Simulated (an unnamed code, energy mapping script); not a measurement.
**EuGe3Ir: exchange couplings from total energies**

Aim: the exchange couplings of EuGe3Ir from the energies of a few collinear orders, and the ordering temperature that they give.

Calculated with the unnamed code; PBEsol with U on Eu f by linear response, ortho-atomic projectors; plane waves, U on orthogonalised atomic orbitals unless named otherwise, collinear spin, no spin–orbit coupling.

Experimental background.

“Magnetic properties and complex magnetic phase diagram in non centrosymmetric EuRhGe3 and EuIrGe3 single crystals” (2015, arxiv:1503.00936) reports for EuIrGe3, tetragonal BaNiSn3-type, by magnetic susceptibility at 0.1 T (In-flux-grown single crystal): ordering temperature (TN1, paramagnetic to amplitude-modulated AFM) 12.4 K [measured in 0.1 T; upper transition, into the incommensurate amplitude-modulated phase …].

Report form: the programs' logs are mostly left out.

### Step 1. Set-up

It takes space group I4mm (No. 107, tetragonal). The conventional cell has a = 4.472 Å, b = 4.472 Å, c = 10.135 Å, α = 90.00°, β = 90.00°, γ = 90.00°. Eu has 12 Ge at 3.28 to 3.42 Å and 5 Ir at 3.52 Å nearest. Ge has 2 Ir at 2.47 Å and 6 Ge at 2.77 to 3.16 Å and 4 Eu at 3.34 to 3.42 Å nearest. Nearest to Ge lie 1 Ir at 2.40 Å and 4 Ge at 2.77 Å and 4 Eu at 3.28 Å. Nearest to Ir lie 5 Ge at 2.40 to 2.47 Å and 5 Eu at 3.52 Å. Farther neighbours are not listed.

Structure file:

```cif
data_structure
_symmetry_space_group_name_H-M 'P 1'
_symmetry_Int_Tables_number 1
_cell_length_a 5.9732
_cell_length_b 5.9732
_cell_length_c 5.9732
_cell_angle_alpha 136.030
_cell_angle_beta 136.030
_cell_angle_gamma 63.934
_cell_volume 101.36
loop_
_atom_site_label
_atom_site_type_symbol
_atom_site_fract_x
_atom_site_fract_y
_atom_site_fract_z
_atom_site_occupancy
Eu1 Eu 0.00035 0.00035 0.00000 1
Ge2 Ge 0.24508 0.74508 0.50000 1
Ge3 Ge 0.74508 0.24508 0.50000 1
Ge4 Ge 0.58438 0.58438 0.00000 1
Ir5 Ir 0.34772 0.34772 0.00000 1
```

The cell comes from a database of computed structures, and need not be the one that the compound takes in experiment.

With a computed U no number in the result is fitted to experiment, though U carries the errors of its own one-shot run.

### Step 2. The Hubbard U from the response of the shell

A small shift of the shell's potential moves charge, once with all else frozen (χ₀) and once with the crystal screening it (χ); U is the difference of their inverses, taken as matrices. The response is summed over a mesh of wavevectors, so that a shifted site feels less of its own images.

input.yaml

```yaml
crystal:
  lattice:
    - [2.236154, -2.236154, -5.067373]
    - [2.236154, -2.236154, 5.067373]
    - [-4.472308, -4.472308, 0.0]
  atoms:
    - { symbol: Eu, position: [0.499649, 0.500351, 0.5], spin: 7.0 }
    - { symbol: Eu, position: [0.999649, 0.000351, 0.0], spin: -7.0 }
    - { symbol: Ge, position: [0.504924, 0.995076, 0.25] }
    - { symbol: Ge, position: [0.004924, 0.495076, 0.75] }
    - { symbol: Ge, position: [0.004924, 0.495076, 0.25] }
    - { symbol: Ge, position: [0.504924, 0.995076, 0.75] }
    - { symbol: Ge, position: [0.915619, 0.084381, 0.5] }
    - { symbol: Ge, position: [0.415619, 0.584381, 0.0] }
    - { symbol: Ir, position: [0.152284, 0.847716, 0.5] }
    - { symbol: Ir, position: [0.652284, 0.347716, 0.0] }
magnetization:
  spin_polarized: true
kpoints:
  mp_grid: { grid: [4, 4, 4] }
hamiltonian:
  xc: pbesol
  hubbard:
    sites: [{ species: Eu, l: f, u_eff: linear-response }]
    projectors: ortho-atomic
    lr: { qmesh: [2, 2, 1], qmesh_shift: [0.5, 0.5, 0.5] }
scf:
  occupations: { method: fermi_dirac, width: 0.1 }
output:
  eigenvalues: true
```

Command:

```
dft run input.yaml --threads 8 --pin off --max-ram 61440MiB --backend cuda --events-out ev --progress --plain --runs-dir out --max-vram 78GiB
```

It took 22 s on 1 × NVIDIA GB200 with 8 threads of Arm Neoverse V2, shared host; peak memory 3.7 GiB.

The response of each shell:

```csv
site,electrons,χ₀ (1/eV),χ (1/eV),U (eV)
Eu1,6.731,-1.411,-0.1243,7.33
Eu2,6.731,-1.411,-0.1243,7.33
```

For Eu1 the on-site elements alone give 1/χ₀ − 1/χ = 7.33 eV, the inverses of the full matrices 7.33 eV, and the program reports 7.33 eV. The state, moments and gap printed next belong to the closing SCF at this U.

The mean over each element's sites is typed into the runs below, where the first set of runs used U = 6 eV on Eu f, ortho-atomic projectors.

### Step 3. Run 1 (parallel; cell A, 10 atoms)

Each cell gets its own parallel run on the same mesh, so that most of the mesh error cancels in the differences.

input.yaml

```yaml
crystal:
  lattice:
    - [2.236154, -2.236154, -5.067373]
    - [2.236154, -2.236154, 5.067373]
    - [-4.472308, -4.472308, 0.0]
  atoms:
    - { symbol: Eu, position: [0.499649, 0.500351, 0.5], spin: 7.0 }
    - { symbol: Eu, position: [0.999649, 0.000351, 0.0], spin: 7.0 }
    - { symbol: Ge, position: [0.504924, 0.995076, 0.25] }
    - { symbol: Ge, position: [0.004924, 0.495076, 0.75] }
    - { symbol: Ge, position: [0.004924, 0.495076, 0.25] }
    - { symbol: Ge, position: [0.504924, 0.995076, 0.75] }
    - { symbol: Ge, position: [0.915619, 0.084381, 0.5] }
    - { symbol: Ge, position: [0.415619, 0.584381, 0.0] }
    - { symbol: Ir, position: [0.152284, 0.847716, 0.5] }
    - { symbol: Ir, position: [0.652284, 0.347716, 0.0] }
magnetization:
  spin_polarized: true
kpoints:
  mp_grid: { grid: [8, 8, 7] }
hamiltonian:
  xc: pbesol
  hubbard:
    sites:
      - { species: Eu, l: f, u_eff: 7.33 }
      - { site: 0, l: f, u_eff: 7.33, starting_ns: [{ spin: up, occupation_matrix: eu1_major }, { spin: down, occupation_matrix: eu1_minor }] }
      - { site: 1, l: f, u_eff: 7.33, starting_ns: [{ spin: up, occupation_matrix: eu1_major }, { spin: down, occupation_matrix: eu1_minor }] }
    projectors: ortho-atomic
    occupation_matrices:
      eu1_major:
        matrix:
          - [0.99, 0.0, 0.0, 0.0, 0.0, 0.0, 0.0]
          - [0.0, 0.993, 0.0, 0.0, 0.0, -0.002, 0.0]
          - [0.0, 0.0, 0.993, 0.0, 0.0, 0.0, 0.002]
          - [0.0, 0.0, 0.0, 0.993, 0.0, 0.0, 0.0]
          - [0.0, 0.0, 0.0, 0.0, 0.989, 0.0, 0.0]
          - [0.0, -0.002, 0.0, 0.0, 0.0, 0.993, 0.0]
          - [0.0, 0.0, 0.002, 0.0, 0.0, 0.0, 0.993]
      eu1_minor:
        matrix:
          - [0.001, 0.0, 0.0, 0.0, 0.0, 0.0, 0.0]
          - [0.0, 0.001, 0.0, 0.0, 0.0, 0.0, 0.0]
          - [0.0, 0.0, 0.001, 0.0, 0.0, 0.0, 0.0]
          - [0.0, 0.0, 0.0, 0.002, 0.0, 0.0, 0.0]
          - [0.0, 0.0, 0.0, 0.0, 0.001, 0.0, 0.0]
          - [0.0, 0.0, 0.0, 0.0, 0.0, 0.001, 0.0]
          - [0.0, 0.0, 0.0, 0.0, 0.0, 0.0, 0.001]
scf:
  occupations: { method: fermi_dirac, width: 0.1 }
output:
  eigenvalues: true
```

Run time: 4.8 s. Hardware: 1 × NVIDIA GB200 with 8 threads; peak memory 1.7 GiB.

Spin moment in the sphere by atom:

```csv
atom,spin moment in the sphere (μB)
Eu1,6.92
Eu2,6.92
Ge3,-0.01
Ge4,-0.01
Ge5,-0.01
Ge6,-0.01
Ge7,-0.01
Ge8,-0.01
Ir9,-0.03
Ir10,-0.03
```

The run ends ferromagnetic.

### Step 4. Run 2 (compensated +−; cell A, 10 atoms)

This order reverses 4 of the 4 neighbours at 4.47 Å, 4 of the 8 neighbours at 5.97 Å and 0 of the 4 neighbours at 6.33 Å, counted for an average magnetic atom.

Edit input.yaml of step 3 so:

```diff
@@ -7,3 +7,3 @@
     - { symbol: Eu, position: [0.499649, 0.500351, 0.5], spin: 7.0 }
-    - { symbol: Eu, position: [0.999649, 0.000351, 0.0], spin: 7.0 }
+    - { symbol: Eu, position: [0.999649, 0.000351, 0.0], spin: -7.0 }
     - { symbol: Ge, position: [0.504924, 0.995076, 0.25] }
@@ -26,3 +26,3 @@
       - { site: 0, l: f, u_eff: 7.33, starting_ns: [{ spin: up, occupation_matrix: eu1_major }, { spin: down, occupation_matrix: eu1_minor }] }
-      - { site: 1, l: f, u_eff: 7.33, starting_ns: [{ spin: up, occupation_matrix: eu1_major }, { spin: down, occupation_matrix: eu1_minor }] }
+      - { site: 1, l: f, u_eff: 7.33, starting_ns: [{ spin: up, occupation_matrix: eu1_minor }, { spin: down, occupation_matrix: eu1_major }] }
     projectors: ortho-atomic
```

Elapsed: 6.5 s, on 1 × NVIDIA GB200 with 8 threads; peak memory 1.7 GiB.

Spin moment in the sphere by atom:

```csv
atom,spin moment in the sphere (μB)
Eu1,6.93
Eu2,-6.93
Ge3,0.00
Ge4,0.00
Ge5,0.00
Ge6,0.00
Ge7,0.00
Ge8,0.00
Ir9,-0.01
Ir10,0.01
```

The run ends antiferromagnetic, 1.65 meV a magnetic atom below the parallel order of its cell (energies taken at zero occupation width, not the printed F).

### Step 5. Run 3 (parallel; cell B, 10 atoms)

The parallel order again, as the reference for this cell.

This run holds the same structure in another cell (a 5.973 → 4.472 Å, b 5.973 → 4.472 Å, c 6.325 → 10.135 Å, γ 116.1 → 90.0°).

input.yaml

```yaml
crystal:
  lattice:
    - [0.0, -4.472308, 0.0]
    - [-4.472308, 0.0, 0.0]
    - [0.0, 0.0, -10.134746]
  atoms:
    - { symbol: Eu, position: [0.5, 0.5, 0.499649], spin: 7.0 }
    - { symbol: Eu, position: [0.0, 0.0, 0.999649], spin: 7.0 }
    - { symbol: Ge, position: [0.5, 0.0, 0.254924] }
    - { symbol: Ge, position: [0.0, 0.5, 0.754924] }
    - { symbol: Ge, position: [0.0, 0.5, 0.254924] }
    - { symbol: Ge, position: [0.5, 0.0, 0.754924] }
    - { symbol: Ge, position: [0.5, 0.5, 0.915619] }
    - { symbol: Ge, position: [0.0, 0.0, 0.415619] }
    - { symbol: Ir, position: [0.5, 0.5, 0.152284] }
    - { symbol: Ir, position: [0.0, 0.0, 0.652284] }
magnetization:
  spin_polarized: true
kpoints:
  mp_grid: { grid: [10, 10, 5] }
hamiltonian:
  xc: pbesol
  hubbard:
    sites:
      - { species: Eu, l: f, u_eff: 7.33 }
      - { site: 0, l: f, u_eff: 7.33, starting_ns: [{ spin: up, occupation_matrix: eu1_major }, { spin: down, occupation_matrix: eu1_minor }] }
      - { site: 1, l: f, u_eff: 7.33, starting_ns: [{ spin: up, occupation_matrix: eu1_major }, { spin: down, occupation_matrix: eu1_minor }] }
    projectors: ortho-atomic
    occupation_matrices:
      eu1_major:
        matrix:
          - [0.99, 0.0, 0.0, 0.0, 0.0, 0.0, 0.0]
          - [0.0, 0.993, 0.0, 0.0, 0.0, -0.002, 0.0]
          - [0.0, 0.0, 0.993, 0.0, 0.0, 0.0, 0.002]
          - [0.0, 0.0, 0.0, 0.993, 0.0, 0.0, 0.0]
          - [0.0, 0.0, 0.0, 0.0, 0.989, 0.0, 0.0]
          - [0.0, -0.002, 0.0, 0.0, 0.0, 0.993, 0.0]
          - [0.0, 0.0, 0.002, 0.0, 0.0, 0.0, 0.993]
      eu1_minor:
        matrix:
          - [0.001, 0.0, 0.0, 0.0, 0.0, 0.0, 0.0]
          - [0.0, 0.001, 0.0, 0.0, 0.0, 0.0, 0.0]
          - [0.0, 0.0, 0.001, 0.0, 0.0, 0.0, 0.0]
          - [0.0, 0.0, 0.0, 0.002, 0.0, 0.0, 0.0]
          - [0.0, 0.0, 0.0, 0.0, 0.001, 0.0, 0.0]
          - [0.0, 0.0, 0.0, 0.0, 0.0, 0.001, 0.0]
          - [0.0, 0.0, 0.0, 0.0, 0.0, 0.0, 0.001]
scf:
  occupations: { method: fermi_dirac, width: 0.1 }
output:
  eigenvalues: true
```

Wall time 2.6 s (1 × NVIDIA GB200 with 8 threads); peak memory 1.7 GiB.

The run ends ferromagnetic. For each magnetic atom its energy differs from the parallel run of the first cell by 0.95 meV, an error that one common reference would have brought in.

### Step 6. Order 4: compensated +−, cell B of 10 atoms

This order reverses 0 of the 4 neighbours at 4.47 Å, 8 of the 8 neighbours at 5.97 Å and 0 of the 4 neighbours at 6.33 Å, counted for an average magnetic atom.

Edit input.yaml of step 5 so:

```diff
@@ -7,3 +7,3 @@
     - { symbol: Eu, position: [0.5, 0.5, 0.499649], spin: 7.0 }
-    - { symbol: Eu, position: [0.0, 0.0, 0.999649], spin: 7.0 }
+    - { symbol: Eu, position: [0.0, 0.0, 0.999649], spin: -7.0 }
     - { symbol: Ge, position: [0.5, 0.0, 0.254924] }
@@ -26,3 +26,3 @@
       - { site: 0, l: f, u_eff: 7.33, starting_ns: [{ spin: up, occupation_matrix: eu1_major }, { spin: down, occupation_matrix: eu1_minor }] }
-      - { site: 1, l: f, u_eff: 7.33, starting_ns: [{ spin: up, occupation_matrix: eu1_major }, { spin: down, occupation_matrix: eu1_minor }] }
+      - { site: 1, l: f, u_eff: 7.33, starting_ns: [{ spin: up, occupation_matrix: eu1_minor }, { spin: down, occupation_matrix: eu1_major }] }
     projectors: ortho-atomic
```

Wall time 3.2 s (1 × NVIDIA GB200 with 8 threads); peak memory 1.6 GiB.

The run ends antiferromagnetic, 2.53 meV a magnetic atom below the parallel order of its cell (energies taken at zero occupation width, not the printed F).

### Step 7. Parallel start in cell C (10 atoms)

A new cell needs its own zero of energy.

This run holds the same structure in another cell (b 4.472 → 5.973 Å, c 10.135 → 8.700 Å, α 90.0 → 72.4°, β 90.0 → 75.1°, γ 90.0 → 68.0°).

input.yaml

```yaml
crystal:
  lattice:
    - [4.472308, 0.0, 0.0]
    - [2.236154, -2.236154, -5.067373]
    - [2.236154, 6.708462, -5.067373]
  atoms:
    - { symbol: Eu, position: [0.000351, 0.9994735, 0.9998245], spin: 7.0 }
    - { symbol: Eu, position: [0.000351, 0.4994735, 0.4998245], spin: 7.0 }
    - { symbol: Ge, position: [0.745076, 0.632386, 0.877462] }
    - { symbol: Ge, position: [0.745076, 0.132386, 0.377462] }
    - { symbol: Ge, position: [0.245076, 0.382386, 0.127462] }
    - { symbol: Ge, position: [0.245076, 0.882386, 0.627462] }
    - { symbol: Ge, position: [0.584381, 0.1234285, 0.7078095] }
    - { symbol: Ge, position: [0.584381, 0.6234285, 0.2078095] }
    - { symbol: Ir, position: [0.347716, 0.478426, 0.826142] }
    - { symbol: Ir, position: [0.347716, 0.978426, 0.326142] }
magnetization:
  spin_polarized: true
kpoints:
  mp_grid: { grid: [11, 11, 11] }
hamiltonian:
  xc: pbesol
  hubbard:
    sites:
      - { species: Eu, l: f, u_eff: 7.33 }
      - { site: 0, l: f, u_eff: 7.33, starting_ns: [{ spin: up, occupation_matrix: eu1_major }, { spin: down, occupation_matrix: eu1_minor }] }
      - { site: 1, l: f, u_eff: 7.33, starting_ns: [{ spin: up, occupation_matrix: eu1_major }, { spin: down, occupation_matrix: eu1_minor }] }
    projectors: ortho-atomic
    occupation_matrices:
      eu1_major:
        matrix:
          - [0.99, 0.0, 0.0, 0.0, 0.0, 0.0, 0.0]
          - [0.0, 0.993, 0.0, 0.0, 0.0, -0.002, 0.0]
          - [0.0, 0.0, 0.993, 0.0, 0.0, 0.0, 0.002]
          - [0.0, 0.0, 0.0, 0.993, 0.0, 0.0, 0.0]
          - [0.0, 0.0, 0.0, 0.0, 0.989, 0.0, 0.0]
          - [0.0, -0.002, 0.0, 0.0, 0.0, 0.993, 0.0]
          - [0.0, 0.0, 0.002, 0.0, 0.0, 0.0, 0.993]
      eu1_minor:
        matrix:
          - [0.001, 0.0, 0.0, 0.0, 0.0, 0.0, 0.0]
          - [0.0, 0.001, 0.0, 0.0, 0.0, 0.0, 0.0]
          - [0.0, 0.0, 0.001, 0.0, 0.0, 0.0, 0.0]
          - [0.0, 0.0, 0.0, 0.002, 0.0, 0.0, 0.0]
          - [0.0, 0.0, 0.0, 0.0, 0.001, 0.0, 0.0]
          - [0.0, 0.0, 0.0, 0.0, 0.0, 0.001, 0.0]
          - [0.0, 0.0, 0.0, 0.0, 0.0, 0.0, 0.001]
scf:
  occupations: { method: fermi_dirac, width: 0.1 }
output:
  eigenvalues: true
```

Run time: 24 s. Hardware: 1 × NVIDIA GB200 with 8 threads; peak memory 3.9 GiB; 2.5 min of CPU time.

The run ends ferromagnetic. For each magnetic atom its energy differs from the parallel run of the first cell by -1.13 meV, an error that one common reference would have brought in.

### Step 8. Order 6: compensated +−, cell C of 10 atoms

This order reverses 2 of the 4 neighbours at 4.47 Å, 4 of the 8 neighbours at 5.97 Å and 4 of the 4 neighbours at 6.33 Å, counted for an average magnetic atom.

Edit input.yaml of step 7 so:

```diff
@@ -7,3 +7,3 @@
     - { symbol: Eu, position: [0.000351, 0.9994735, 0.9998245], spin: 7.0 }
-    - { symbol: Eu, position: [0.000351, 0.4994735, 0.4998245], spin: 7.0 }
+    - { symbol: Eu, position: [0.000351, 0.4994735, 0.4998245], spin: -7.0 }
     - { symbol: Ge, position: [0.745076, 0.632386, 0.877462] }
@@ -26,3 +26,3 @@
       - { site: 0, l: f, u_eff: 7.33, starting_ns: [{ spin: up, occupation_matrix: eu1_major }, { spin: down, occupation_matrix: eu1_minor }] }
-      - { site: 1, l: f, u_eff: 7.33, starting_ns: [{ spin: up, occupation_matrix: eu1_major }, { spin: down, occupation_matrix: eu1_minor }] }
+      - { site: 1, l: f, u_eff: 7.33, starting_ns: [{ spin: up, occupation_matrix: eu1_minor }, { spin: down, occupation_matrix: eu1_major }] }
     projectors: ortho-atomic
```

Elapsed: 22 s, on 1 × NVIDIA GB200 with 8 threads; peak memory 3.9 GiB; 2.3 min of CPU time.

The run ends antiferromagnetic, 2.53 meV a magnetic atom below the parallel order of its cell (energies taken at zero occupation width, not the printed F).

### Step 9. Run 7 (parallel; cell D, 15 atoms)

input.yaml

```yaml
crystal:
  lattice:
    - [2.236154, -2.236154, -5.067373]
    - [2.236154, -2.236154, 5.067373]
    - [-8.944616, -4.472308, 0.0]
  atoms:
    - { symbol: Eu, position: [0.332982333, 0.333684333, 0.666666667], spin: 7.0 }
    - { symbol: Eu, position: [0.666315667, 0.667017667, 0.333333333], spin: 7.0 }
    - { symbol: Eu, position: [0.999649, 0.000351, 0.0], spin: 7.0 }
    - { symbol: Ge, position: [0.254924, 0.745076, 0.5] }
    - { symbol: Ge, position: [0.588257333, 0.078409333, 0.166666667] }
    - { symbol: Ge, position: [0.921590667, 0.411742667, 0.833333333] }
    - { symbol: Ge, position: [0.754924, 0.245076, 0.5] }
    - { symbol: Ge, position: [0.088257333, 0.578409333, 0.166666667] }
    - { symbol: Ge, position: [0.421590667, 0.911742667, 0.833333333] }
    - { symbol: Ge, position: [0.748952333, 0.917714333, 0.666666667] }
    - { symbol: Ge, position: [0.082285667, 0.251047667, 0.333333333] }
    - { symbol: Ge, position: [0.415619, 0.584381, 0.0] }
    - { symbol: Ir, position: [0.985617333, 0.681049333, 0.666666667] }
    - { symbol: Ir, position: [0.318950667, 0.014382667, 0.333333333] }
    - { symbol: Ir, position: [0.652284, 0.347716, 0.0] }
magnetization:
  spin_polarized: true
kpoints:
  mp_grid: { grid: [9, 9, 9] }
hamiltonian:
  xc: pbesol
  hubbard:
    sites:
      - { species: Eu, l: f, u_eff: 7.33 }
      - { site: 0, l: f, u_eff: 7.33, starting_ns: [{ spin: up, occupation_matrix: eu1_major }, { spin: down, occupation_matrix: eu1_minor }] }
      - { site: 1, l: f, u_eff: 7.33, starting_ns: [{ spin: up, occupation_matrix: eu1_major }, { spin: down, occupation_matrix: eu1_minor }] }
      - { site: 2, l: f, u_eff: 7.33, starting_ns: [{ spin: up, occupation_matrix: eu1_major }, { spin: down, occupation_matrix: eu1_minor }] }
    projectors: ortho-atomic
    occupation_matrices:
      eu1_major:
        matrix:
          - [0.99, 0.0, 0.0, 0.0, 0.0, 0.0, 0.0]
          - [0.0, 0.993, 0.0, 0.0, 0.0, -0.002, 0.0]
          - [0.0, 0.0, 0.993, 0.0, 0.0, 0.0, 0.002]
          - [0.0, 0.0, 0.0, 0.993, 0.0, 0.0, 0.0]
          - [0.0, 0.0, 0.0, 0.0, 0.989, 0.0, 0.0]
          - [0.0, -0.002, 0.0, 0.0, 0.0, 0.993, 0.0]
          - [0.0, 0.0, 0.002, 0.0, 0.0, 0.0, 0.993]
      eu1_minor:
        matrix:
          - [0.001, 0.0, 0.0, 0.0, 0.0, 0.0, 0.0]
          - [0.0, 0.001, 0.0, 0.0, 0.0, 0.0, 0.0]
          - [0.0, 0.0, 0.001, 0.0, 0.0, 0.0, 0.0]
          - [0.0, 0.0, 0.0, 0.002, 0.0, 0.0, 0.0]
          - [0.0, 0.0, 0.0, 0.0, 0.001, 0.0, 0.0]
          - [0.0, 0.0, 0.0, 0.0, 0.0, 0.001, 0.0]
          - [0.0, 0.0, 0.0, 0.0, 0.0, 0.0, 0.001]
scf:
  occupations: { method: fermi_dirac, width: 0.1 }
output:
  eigenvalues: true
```

Wall time 12 s (1 × NVIDIA GB200 with 8 threads); peak memory 3.3 GiB; 71 s of CPU time.

The run ends ferromagnetic. For each magnetic atom its energy differs from the parallel run of the first cell by -1.00 meV, an error that one common reference would have brought in.

### Step 10. Uncompensated ++− start in cell D (15 atoms)

This order reverses 2.67 of the 4 neighbours at 4.47 Å, 2.67 of the 8 neighbours at 5.97 Å and 1.33 of the 4 neighbours at 6.33 Å, counted for an average magnetic atom.

Edit input.yaml of step 9 so:

```diff
@@ -8,3 +8,3 @@
     - { symbol: Eu, position: [0.666315667, 0.667017667, 0.333333333], spin: 7.0 }
-    - { symbol: Eu, position: [0.999649, 0.000351, 0.0], spin: 7.0 }
+    - { symbol: Eu, position: [0.999649, 0.000351, 0.0], spin: -7.0 }
     - { symbol: Ge, position: [0.254924, 0.745076, 0.5] }
@@ -32,3 +32,3 @@
       - { site: 1, l: f, u_eff: 7.33, starting_ns: [{ spin: up, occupation_matrix: eu1_major }, { spin: down, occupation_matrix: eu1_minor }] }
-      - { site: 2, l: f, u_eff: 7.33, starting_ns: [{ spin: up, occupation_matrix: eu1_major }, { spin: down, occupation_matrix: eu1_minor }] }
+      - { site: 2, l: f, u_eff: 7.33, starting_ns: [{ spin: up, occupation_matrix: eu1_minor }, { spin: down, occupation_matrix: eu1_major }] }
     projectors: ortho-atomic
```

The job ended after 11 s (1 × NVIDIA GB200 with 8 threads; peak memory 3.3 GiB; 66 s of CPU time).

The run ends ferrimagnetic, 1.94 meV a magnetic atom below the parallel order of its cell (energies taken at zero occupation width, not the printed F).

(Part 1 of 2 ends here.)

[Logs and program files are shortened in this print: banners, set-up blocks, solver, clock and traceback lines can be left out without a mark of their own.]

[Logs are printed without paths, hosts, clocks, repeated set-up lines and the standing remarks that a program may print on its own settings, such as how far it seeks lower states.]

[Hosts, paths, dates, database ids (printed as entryN), source tags and the programs' standing remarks are cut or masked in the printed files.]

[Where a cell is said to come from a database of computed structures, the database is the Materials Project.]
